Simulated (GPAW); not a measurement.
**O K ELNES/XANES of HgO (P3_121) from DFT**

What does one-electron theory with a core hole give for the O K edge of HgO (P3_121)?

Main program and level: GPAW 26.7.0; X-ray absorption from dipole matrix elements to empty bands, plane-wave PAW LDA, without spin-orbit coupling.

Report form: the programs' logs are mostly left out.

### 1. The starting structure

Symmetry: P3_121, No. 152, trigonal system. Conventional cell: a = 3.615 Å, b = 3.615 Å, c = 8.835 Å, α = 90.00°, β = 90.00°, γ = 120.00°. Nearest to Hg lie 2 O at 2.06 Å. Nearest to O lie 2 Hg at 2.06 Å. Farther neighbours and most contacts between anions are not listed.

Structure file:

```cif
data_structure
_symmetry_space_group_name_H-M 'P3_121'
_symmetry_Int_Tables_number 152
_cell_length_a 3.6150
_cell_length_b 3.6150
_cell_length_c 8.8354
_cell_angle_alpha 90.000
_cell_angle_beta 90.000
_cell_angle_gamma 120.000
_cell_volume 99.99
loop_
_atom_site_label
_atom_site_type_symbol
_atom_site_symmetry_multiplicity
_atom_site_Wyckoff_symbol
_atom_site_fract_x
_atom_site_fract_y
_atom_site_fract_z
_atom_site_occupancy
Hg1 Hg 3 b 0.75973 0.00000 0.83333 1
O1 O 3 a 0.45939 0.00000 0.33333 1
```

### 2. Ground state of the crystal

A plain self-consistent run shows whether there is a gap, which decides the set-up of the core-hole run.

Contents of scf.py:

```python
import numpy as np
from ase import Atoms
from ase.parallel import parprint, paropen
from gpaw import GPAW, PW, FermiDirac, Mixer, MixerDif, setup_paths
from gpaw.test import gen
setup_paths.insert(0, '.')
gen('O', name='nch1s', xcname='LDA', corehole=(1, 0, 0), write_xml=True)
from gpaw.mpi import world
world.barrier()

atoms = Atoms('Hg3O3',
    cell=[[3.61498626, 0, 0],
     [-1.80749313, 3.13066994, 0],
     [0, 0, 8.83536763]],
    scaled_positions=[[0.7597277, 0, 0.83333333],
     [0, 0.7597277, 0.16666667],
     [0.2402723, 0.2402723, 0.5],
     [0.45939356, 0, 0.33333333],
     [0, 0.45939356, 0.66666667],
     [0.54060644, 0.54060644, 0]],
    pbc=True)
atoms.calc = calc = GPAW(legacy_gpaw=True, mode=PW(500, force_complex_dtype=True), xc='LDA', setups={3: 'nch1s'},
    kpts={'size': (8, 8, 3), 'gamma': True}, occupations=FermiDirac(0.05),
    charge=0, mixer=Mixer(0.1, 5, 50), maxiter=150,
    convergence={'density': 0.0001, 'eigenstates': 1e-6}, txt='scf.txt')
energy = atoms.get_potential_energy() + calc.get_reference_energy()
ef = calc.get_fermi_level()
out = dict(energy=energy, fermi=ef, forces=atoms.get_forces().tolist())
parprint(f'all-electron energy {energy:.4f} eV, Fermi level {ef:.4f} eV')
ev = np.array([[calc.get_eigenvalues(k, s) for k in range(len(calc.get_ibz_k_points()))] for s in range(calc.get_number_of_spins())])
out['homo'], out['lumo'], out['counts'] = ev[ev < ef].max(), ev[ev > ef].min(), sorted(set((ev < ef).sum((0, 2)).tolist()))
out['filled'] = (ev[:, 0] < ef).sum(1).tolist()
import json
with paropen('out.json', 'w') as f:
    json.dump(out, f)
```

Command:

```console
OMP_NUM_THREADS=1 mpirun -n 4 gpaw python scf.py
```

Elapsed: 55 s, on 4 MPI ranks of Intel Xeon Platinum 8488C (Sapphire Rapids), shared host; peak memory 0.27 GiB.

The mesh shows a gap of 1.23 eV, so the hole is first treated in a charged cell, without the excited electron.

### 3. Spectrum without a core hole, O atom 4

This cheap baseline ignores the attraction of the hole: it shows the absorber's empty states as they are in the ground state. The data set with a hole of occupation 0 only carries the core orbital.

The absorber has 2 Hg at 2.06 Å (bent, 107°, site symmetry 2).

Contents of xas.py:

```python
import numpy as np
from ase import Atoms
from ase.parallel import parprint, paropen
from gpaw import GPAW, PW, FermiDirac, Mixer, MixerDif, setup_paths
from gpaw.test import gen
setup_paths.insert(0, '.')
gen('O', name='nch1s', xcname='LDA', corehole=(1, 0, 0), write_xml=True)
from gpaw.mpi import world
world.barrier()

atoms = Atoms('Hg3O3',
    cell=[[3.61498626, 0, 0],
     [-1.80749313, 3.13066994, 0],
     [0, 0, 8.83536763]],
    scaled_positions=[[0.7597277, 0, 0.83333333],
     [0, 0.7597277, 0.16666667],
     [0.2402723, 0.2402723, 0.5],
     [0.45939356, 0, 0.33333333],
     [0, 0.45939356, 0.66666667],
     [0.54060644, 0.54060644, 0]],
    pbc=True)
atoms.calc = calc = GPAW(legacy_gpaw=True, mode=PW(500, force_complex_dtype=True), xc='LDA', setups={3: 'nch1s'},
    kpts={'size': (8, 8, 3), 'gamma': True}, occupations=FermiDirac(0.02),
    charge=0, mixer=Mixer(0.1, 5, 50), maxiter=150,
    convergence={'density': 0.0001, 'eigenstates': 1e-6}, txt='scf.txt')
energy = atoms.get_potential_energy() + calc.get_reference_energy()
ef = calc.get_fermi_level()
out = dict(energy=energy, fermi=ef, forces=atoms.get_forces().tolist())
parprint(f'all-electron energy {energy:.4f} eV, Fermi level {ef:.4f} eV')
ev = np.array([[calc.get_eigenvalues(k, s) for k in range(len(calc.get_ibz_k_points()))] for s in range(calc.get_number_of_spins())])
out['homo'], out['lumo'], out['counts'] = ev[ev < ef].max(), ev[ev > ef].min(), sorted(set((ev < ef).sum((0, 2)).tolist()))
out['filled'] = (ev[:, 0] < ef).sum(1).tolist()

from ase.units import Ha
from gpaw.xas import dipole_matrix_elements
nb = int(calc.get_number_of_electrons() / 2) + 63
top, nb = nb, nb + 8 + nb // 12
nscf = calc.fixed_density(kpts={'size': (5, 5, 2), 'gamma': True}, nbands=nb,
    convergence={'bands': top, 'eigenstates': 5e-3}, maxiter=60, txt='nscf.txt')
cell = atoms.cell.array
ops = [cell.T @ U.T @ np.linalg.inv(cell.T) for U in nscf.wfs.kd.symmetry.op_scc]
filled = [36]  # bands filled in the ground state, by spin
E = np.arange(-25, 34, 0.1)
fwhm = np.interp(E, [4, 25], [0.9, 3.5])
Y, X, zero, highest = 0, 0, 1e9, 1e9
for spin in range(nscf.get_number_of_spins()):
    wfs = nscf.wfs
    mine = wfs.bd.get_slice()  # this rank's bands
    A = dipole_matrix_elements(wfs.setups[3])
    eps = np.zeros((wfs.kd.nibzkpts, nb))
    d = np.zeros((3, A.shape[1], wfs.kd.nibzkpts, nb), complex)
    for kpt in wfs.kpt_u:
        if kpt.s == spin and 3 in kpt.P_ani:
            eps[kpt.k, mine] = kpt.eps_n * Ha
            d[:, :, kpt.k, mine] = (kpt.weight * wfs.nspins / 2) ** 0.5 * np.inner(A, kpt.P_ani[3])
    world.sum(eps)
    world.sum(d)
    T = np.einsum('amkn,bmkn->abkn', d, d.conj()).real
    T = sum(np.einsum('ai,ijkn,bj->abkn', R, T, R) for R in ops) / len(ops)
    empty = np.ones_like(eps, bool) & (np.arange(nb) >= filled[spin])
    zero, highest = min(zero, eps[empty].min()), min(highest, eps[:, top - 1].min())
    lines = [(eps, T, empty)] if spin == 0 else lines + [(eps, T, empty)]
for eps, T, empty in lines:
    f = np.einsum('aakn->akn', T).reshape(3, -1)
    x = eps.ravel() - zero
    w = np.interp(x, E, fwhm) / 2.35482
    g = np.exp(-0.5 * ((E[:, None] - x) / w) ** 2) / (w * (2 * np.pi) ** 0.5)
    Y = Y + (f * empty.ravel()) @ g.T
    X = X + (f * ~empty.ravel()) @ g.T
out.update(E=E.round(2).tolist(), xas=Y.tolist(), xes=X.tolist(), zero=zero, valid=highest - zero, nk=len(eps), nb=nb)
for i in range(0, len(E), 10):
    parprint(f'{E[i]:7.2f}', *(f'{v:10.3e}' for v in Y[:, i]))
import json
with paropen('out.json', 'w') as f:
    json.dump(out, f)
```

Command:

```console
OMP_NUM_THREADS=1 mpirun -n 4 gpaw python xas.py
```

Elapsed: 59 s, on 4 MPI ranks; peak memory 0.35 GiB; 3.9 min of CPU time.

The O K spectrum, O atom 4, no core hole (energy from the lowest empty level; intensity scaled to a mean of 1 over the first 20 eV; polarised curves are means over the symmetry-equivalent atoms):

```
E (eV)  isotropic  ε ⊥ c  ε ∥ c
 -2.00       0.00   0.00   0.00
 -1.25       0.00   0.00   0.00
 -0.50       0.06   0.09   0.00
  0.25       0.45   0.61   0.15
  1.00       1.00   1.01   0.99
  1.75       1.67   1.85   1.30
  2.50       2.37   2.05   3.01
  3.25       2.71   2.21   3.70
  4.00       2.25   1.81   3.13
  4.75       1.60   1.62   1.56
  5.50       1.57   1.61   1.49
  6.25       1.84   1.80   1.91
  7.00       1.04   1.00   1.14
  7.75       0.66   0.60   0.77
  8.50       0.52   0.51   0.55
  9.25       0.61   0.64   0.54
 10.00       0.51   0.50   0.52
 10.75       0.47   0.37   0.69
 11.50       0.56   0.41   0.87
 12.25       0.58   0.44   0.84
 13.00       0.54   0.44   0.74
 13.75       0.54   0.47   0.69
 14.50       0.53   0.48   0.63
 15.25       0.52   0.50   0.56
 16.00       0.54   0.57   0.50
 16.75       0.61   0.68   0.47
 17.50       0.69   0.78   0.50
 18.25       0.76   0.84   0.59
 19.00       0.82   0.89   0.66
 19.75       0.91   0.99   0.73
 20.50       1.05   1.17   0.82
 21.25       1.21   1.35   0.94
 22.00       1.29   1.42   1.03
 22.75       1.23   1.32   1.05
 23.50       1.05   1.09   0.97
 24.25       0.83   0.83   0.83
 25.00       0.66   0.64   0.69
 25.75       0.56   0.53   0.61
 26.50       0.51   0.48   0.58
 27.25       0.50   0.47   0.57
 28.00       0.50   0.46   0.57
 28.75       0.50   0.47   0.56
 29.50       0.50   0.48   0.56
 30.25       0.52   0.49   0.56
 31.00       0.53   0.50   0.58
 31.75       0.54   0.50   0.60
```

Main maxima below 24 eV (height): 3.0 eV (2.88), 6.0 eV (1.94), 9.3 eV (0.61), 11.9 eV (0.58) and 22.1 eV (1.29). A K edge sees empty p states on the absorber.

The same matrix elements for filled bands give the O K emission of O atom 4 (ground-state approximation; energy from the lowest empty level, largest value 1):

```
E (eV)  emission
-24.00      0.00
-23.25      0.00
-22.50      0.00
-21.75      0.00
-21.00      0.00
-20.25      0.00
-19.50      0.00
-18.75      0.00
-18.00      0.01
-17.25      0.00
-16.50      0.00
-15.75      0.00
-15.00      0.00
-14.25      0.00
-13.50      0.00
-12.75      0.00
-12.00      0.00
-11.25      0.00
-10.50      0.00
 -9.75      0.00
 -9.00      0.05
 -8.25      0.24
 -7.50      0.28
 -6.75      0.19
 -6.00      0.05
 -5.25      0.09
 -4.50      0.41
 -3.75      0.56
 -3.00      0.84
 -2.25      0.93
 -1.50      0.80
 -0.75      0.10
  0.00      0.00
  0.75      0.00
  1.50      0.00
  2.25      0.00
  3.00      0.00
```

Emission maxima: -7.6 eV (0.28) and -2.0 eV (1.00).

### 4. Supercell without a hole, the energy reference

The photon energy needs a difference of total energies, so the cell and mesh of the coming hole run are first run without a hole.

Edit scf.py of step 2 so:

```diff
@@ -10,15 +10,27 @@
 
-atoms = Atoms('Hg3O3',
-    cell=[[3.61498626, 0, 0],
-     [-1.80749313, 3.13066994, 0],
-     [0, 0, 8.83536763]],
-    scaled_positions=[[0.7597277, 0, 0.83333333],
-     [0, 0.7597277, 0.16666667],
-     [0.2402723, 0.2402723, 0.5],
-     [0.45939356, 0, 0.33333333],
-     [0, 0.45939356, 0.66666667],
-     [0.54060644, 0.54060644, 0]],
+atoms = Atoms('Hg9O9',
+    cell=[[5.42247939, 3.13066994, 0],
+     [5.42247939, -3.13066994, 0],
+     [0, 0, -8.83536763]],
+    scaled_positions=[[0.25324257, 0.25324257, 0.16666667],
+     [0.5865759, 0.5865759, 0.16666667],
+     [0.91990923, 0.91990923, 0.16666667],
+     [0.25324257, 0.49351487, 0.83333333],
+     [0.5865759, 0.8268482, 0.83333333],
+     [0.91990923, 0.16018153, 0.83333333],
+     [0.16018153, 0.91990923, 0.5],
+     [0.49351487, 0.25324257, 0.5],
+     [0.8268482, 0.5865759, 0.5],
+     [0.15313119, 0.15313119, 0.66666667],
+     [0.48646452, 0.48646452, 0.66666667],
+     [0.81979785, 0.81979785, 0.66666667],
+     [0.15313119, 0.69373763, 0.33333333],
+     [0.48646452, 0.02707096, 0.33333333],
+     [0.81979785, 0.36040429, 0.33333333],
+     [0.36040429, 0.81979785, 0],
+     [0.69373763, 0.15313119, 0],
+     [0.02707096, 0.48646452, 0]],
     pbc=True)
-atoms.calc = calc = GPAW(legacy_gpaw=True, mode=PW(500, force_complex_dtype=True), xc='LDA', setups={3: 'nch1s'},
-    kpts={'size': (8, 8, 3), 'gamma': True}, occupations=FermiDirac(0.05),
+atoms.calc = calc = GPAW(legacy_gpaw=True, mode=PW(500, force_complex_dtype=True), xc='LDA', setups={9: 'nch1s'},
+    kpts={'size': (2, 2, 2), 'gamma': True}, occupations=FermiDirac(0.02),
     charge=0, mixer=Mixer(0.1, 5, 50), maxiter=150,
```

Command:

```console
OMP_NUM_THREADS=1 mpirun -n 4 gpaw python scf.py
```

It took 63 s on 4 MPI ranks; peak memory 0.41 GiB; 4.2 min of CPU time.

Reference energy: -4814107.019 eV with the cores included.

### 5. Spectrum with FCH, O atom 4

The holes are 6.3 Å apart. In GPAW the data set carries the hole's charge, so charge=0 means a charged cell and charge=-1 a neutral one. The excited electron is left out and a uniform background balances the charge. After the field has converged, empty bands are computed with the density fixed and the dipole matrix elements are summed.

Contents of xas.py:

```python
import numpy as np
from ase import Atoms
from ase.parallel import parprint, paropen
from gpaw import GPAW, PW, FermiDirac, Mixer, MixerDif, setup_paths
from gpaw.test import gen
setup_paths.insert(0, '.')
gen('O', name='fch1s', xcname='LDA', corehole=(1, 0, 1), write_xml=True)
from gpaw.mpi import world
world.barrier()

atoms = Atoms('Hg9O9',
    cell=[[5.42247939, 3.13066994, 0],
     [5.42247939, -3.13066994, 0],
     [0, 0, -8.83536763]],
    scaled_positions=[[0.25324257, 0.25324257, 0.16666667],
     [0.5865759, 0.5865759, 0.16666667],
     [0.91990923, 0.91990923, 0.16666667],
     [0.25324257, 0.49351487, 0.83333333],
     [0.5865759, 0.8268482, 0.83333333],
     [0.91990923, 0.16018153, 0.83333333],
     [0.16018153, 0.91990923, 0.5],
     [0.49351487, 0.25324257, 0.5],
     [0.8268482, 0.5865759, 0.5],
     [0.15313119, 0.15313119, 0.66666667],
     [0.48646452, 0.48646452, 0.66666667],
     [0.81979785, 0.81979785, 0.66666667],
     [0.15313119, 0.69373763, 0.33333333],
     [0.48646452, 0.02707096, 0.33333333],
     [0.81979785, 0.36040429, 0.33333333],
     [0.36040429, 0.81979785, 0],
     [0.69373763, 0.15313119, 0],
     [0.02707096, 0.48646452, 0]],
    pbc=True)
atoms.calc = calc = GPAW(legacy_gpaw=True, mode=PW(500, force_complex_dtype=True), xc='LDA', setups={9: 'fch1s'},
    kpts={'size': (2, 2, 2), 'gamma': True}, occupations=FermiDirac(0.02),
    charge=0, mixer=Mixer(0.1, 5, 50), maxiter=150,
    convergence={'density': 0.0001, 'eigenstates': 1e-6}, txt='scf.txt')
energy = atoms.get_potential_energy() + calc.get_reference_energy()
ef = calc.get_fermi_level()
out = dict(energy=energy, fermi=ef, forces=atoms.get_forces().tolist())
parprint(f'all-electron energy {energy:.4f} eV, Fermi level {ef:.4f} eV')
ev = np.array([[calc.get_eigenvalues(k, s) for k in range(len(calc.get_ibz_k_points()))] for s in range(calc.get_number_of_spins())])
out['homo'], out['lumo'], out['counts'] = ev[ev < ef].max(), ev[ev > ef].min(), sorted(set((ev < ef).sum((0, 2)).tolist()))
out['filled'] = (ev[:, 0] < ef).sum(1).tolist()

from ase.units import Ha
from gpaw.xas import dipole_matrix_elements
nb = int(calc.get_number_of_electrons() / 2) + 181
top, nb = nb, nb + 8 + nb // 12
nscf = calc.fixed_density(kpts={'size': (3, 3, 2), 'gamma': True}, nbands=nb,
    convergence={'bands': top, 'eigenstates': 5e-3}, maxiter=60, txt='nscf.txt')
cell = atoms.cell.array
ops = [cell.T @ U.T @ np.linalg.inv(cell.T) for U in nscf.wfs.kd.symmetry.op_scc]
filled = [108]  # bands filled in the ground state, by spin
E = np.arange(-6, 34, 0.1)
fwhm = np.interp(E, [4, 25], [0.9, 3.5])
Y, X, zero, highest = 0, 0, 1e9, 1e9
for spin in range(nscf.get_number_of_spins()):
    wfs = nscf.wfs
    mine = wfs.bd.get_slice()  # this rank's bands
    A = dipole_matrix_elements(wfs.setups[9])
    eps = np.zeros((wfs.kd.nibzkpts, nb))
    d = np.zeros((3, A.shape[1], wfs.kd.nibzkpts, nb), complex)
    for kpt in wfs.kpt_u:
        if kpt.s == spin and 9 in kpt.P_ani:
            eps[kpt.k, mine] = kpt.eps_n * Ha
            d[:, :, kpt.k, mine] = (kpt.weight * wfs.nspins / 2) ** 0.5 * np.inner(A, kpt.P_ani[9])
    world.sum(eps)
    world.sum(d)
    T = np.einsum('amkn,bmkn->abkn', d, d.conj()).real
    T = sum(np.einsum('ai,ijkn,bj->abkn', R, T, R) for R in ops) / len(ops)
    empty = np.ones_like(eps, bool) & (np.arange(nb) >= filled[spin])
    zero, highest = min(zero, eps[empty].min()), min(highest, eps[:, top - 1].min())
    lines = [(eps, T, empty)] if spin == 0 else lines + [(eps, T, empty)]
for eps, T, empty in lines:
    f = np.einsum('aakn->akn', T).reshape(3, -1)
    x = eps.ravel() - zero
    w = np.interp(x, E, fwhm) / 2.35482
    g = np.exp(-0.5 * ((E[:, None] - x) / w) ** 2) / (w * (2 * np.pi) ** 0.5)
    Y = Y + (f * empty.ravel()) @ g.T
    X = X + (f * ~empty.ravel()) @ g.T
out.update(E=E.round(2).tolist(), xas=Y.tolist(), xes=X.tolist(), zero=zero, valid=highest - zero, nk=len(eps), nb=nb)
for i in range(0, len(E), 10):
    parprint(f'{E[i]:7.2f}', *(f'{v:10.3e}' for v in Y[:, i]))
import json
with paropen('out.json', 'w') as f:
    json.dump(out, f)
```

Command:

```console
OMP_NUM_THREADS=1 mpirun -n 4 gpaw python xas.py
```

Run time: 3 min. Hardware: 4 MPI ranks; peak memory 0.57 GiB; 12 min of CPU time.

The O K spectrum, O atom 4, full core hole (charged cell) (energy from the lowest empty level; intensity scaled to a mean of 1 over the first 20 eV; polarised curves are means over the symmetry-equivalent atoms):

```
E (eV)  isotropic  ε ⊥ c  ε ∥ c
  -2.0       0.00   0.00   0.00
  -1.0       0.00   0.00   0.00
   0.0       0.38   0.55   0.03
   1.0       1.69   1.71   1.65
   2.0       2.83   1.78   4.94
   3.0       2.06   1.98   2.21
   4.0       1.05   0.89   1.36
   5.0       1.04   1.22   0.69
   6.0       1.46   1.42   1.54
   7.0       0.70   0.62   0.86
   8.0       0.49   0.49   0.49
   9.0       0.54   0.58   0.47
  10.0       0.52   0.49   0.58
  11.0       0.54   0.40   0.84
  12.0       0.60   0.44   0.92
  13.0       0.54   0.45   0.71
  14.0       0.61   0.60   0.64
  15.0       0.69   0.71   0.64
  16.0       0.74   0.79   0.62
  17.0       0.86   0.98   0.61
  18.0       1.07   1.23   0.74
  19.0       1.22   1.38   0.91
  20.0       1.31   1.46   1.02
  21.0       1.41   1.53   1.15
  22.0       1.39   1.46   1.25
  23.0       1.18   1.17   1.19
  24.0       0.89   0.85   0.97
  25.0       0.67   0.63   0.75
  26.0       0.57   0.54   0.65
  27.0       0.55   0.51   0.65
  28.0       0.57   0.51   0.69
  29.0       0.61   0.56   0.71
  30.0       0.65   0.61   0.72
  31.0       0.68   0.65   0.75
  32.0       0.71   0.65   0.82
```

Main maxima below 24 eV (height): 2.1 eV (2.84), 4.5 eV (1.11), 5.9 eV (1.49), 9.4 eV (0.56), 11.8 eV (0.60) and 21.4 eV (1.42). 

The hole costs E(hole) − E(ground) = 528.42 eV, and the lowest empty level of the hole cell on the spectrum's mesh lies at 4.89 eV, which puts the zero at 533.31 eV. One term is added: -8.83 eV, since the hole is spin-paired here and a spin-polarised one costs that much less in the free atom (computed apart). The photon energy is then 524.48 eV. The functional and the charged cell's background leave an error in such absolute values: in the free atom LDA prices this hole 4.1 eV below PBE (computed apart), and PBE is itself good to a few eV.

### 6. Spectrum with HCH, O atom 4

The holes are 6.3 Å apart. The data set carries half a charge, which charge=0 leaves uncompensated but for the background. Half a hole is Slater's transition state, a compromise that weakens the attraction. After the field has converged, empty bands are computed with the density fixed and the dipole matrix elements are summed.

Changed against the first core-hole run: core hole from full to half.

Edit xas.py of step 5 so:

```diff
@@ -6,3 +6,3 @@
 setup_paths.insert(0, '.')
-gen('O', name='fch1s', xcname='LDA', corehole=(1, 0, 1), write_xml=True)
+gen('O', name='hch1s', xcname='LDA', corehole=(1, 0, 0.5), write_xml=True)
 from gpaw.mpi import world
@@ -33,3 +33,3 @@
     pbc=True)
-atoms.calc = calc = GPAW(legacy_gpaw=True, mode=PW(500, force_complex_dtype=True), xc='LDA', setups={9: 'fch1s'},
+atoms.calc = calc = GPAW(legacy_gpaw=True, mode=PW(500, force_complex_dtype=True), xc='LDA', setups={9: 'hch1s'},
     kpts={'size': (2, 2, 2), 'gamma': True}, occupations=FermiDirac(0.02),
```

Run time: 3.2 min. Hardware: 4 MPI ranks; peak memory 0.57 GiB; 13 min of CPU time.

```
E (eV)  first run  this run
  -2.0       0.00      0.00
  -1.0       0.00      0.00
   0.0       0.38      0.32
   1.0       1.69      1.37
   2.0       2.83      2.31
   3.0       2.06      2.70
   4.0       1.05      1.53
   5.0       1.04      1.19
   6.0       1.46      1.69
   7.0       0.70      0.82
   8.0       0.49      0.53
   9.0       0.54      0.57
  10.0       0.52      0.50
  11.0       0.54      0.53
  12.0       0.60      0.58
  13.0       0.54      0.52
  14.0       0.61      0.57
  15.0       0.69      0.60
  16.0       0.74      0.62
  17.0       0.86      0.70
  18.0       1.07      0.86
  19.0       1.22      1.01
  20.0       1.31      1.14
  21.0       1.41      1.28
  22.0       1.39      1.33
  23.0       1.18      1.17
  24.0       0.89      0.89
  25.0       0.67      0.66
  26.0       0.57      0.55
  27.0       0.55      0.52
  28.0       0.57      0.52
  29.0       0.61      0.54
  30.0       0.65      0.57
  31.0       0.68      0.59
  32.0       0.71      0.61
```

Against the first run the r.m.s. difference is 19 %. The highest intensity below 16 eV goes from 2.1 eV (2.84) to 2.6 eV (2.94).

[end of part 1 of 2]

[Logs are printed without paths, hosts, clocks, repeated set-up lines and the standing remarks that a program may print on its own settings, such as how far it seeks lower states.]

[Hosts, paths, dates, database ids (printed as entryN), source tags and the programs' standing remarks are cut or masked in the printed files.]

[Lists of maxima count a maximum above −3 eV only where it reaches 4 % of the highest in the window and stands out from its surroundings by 2 % of it (1.5 % where it reaches 55 %); shoulders and weaker maxima are passed over, and of the rest the first, up to two pre-edge ones and the few strongest are named.]
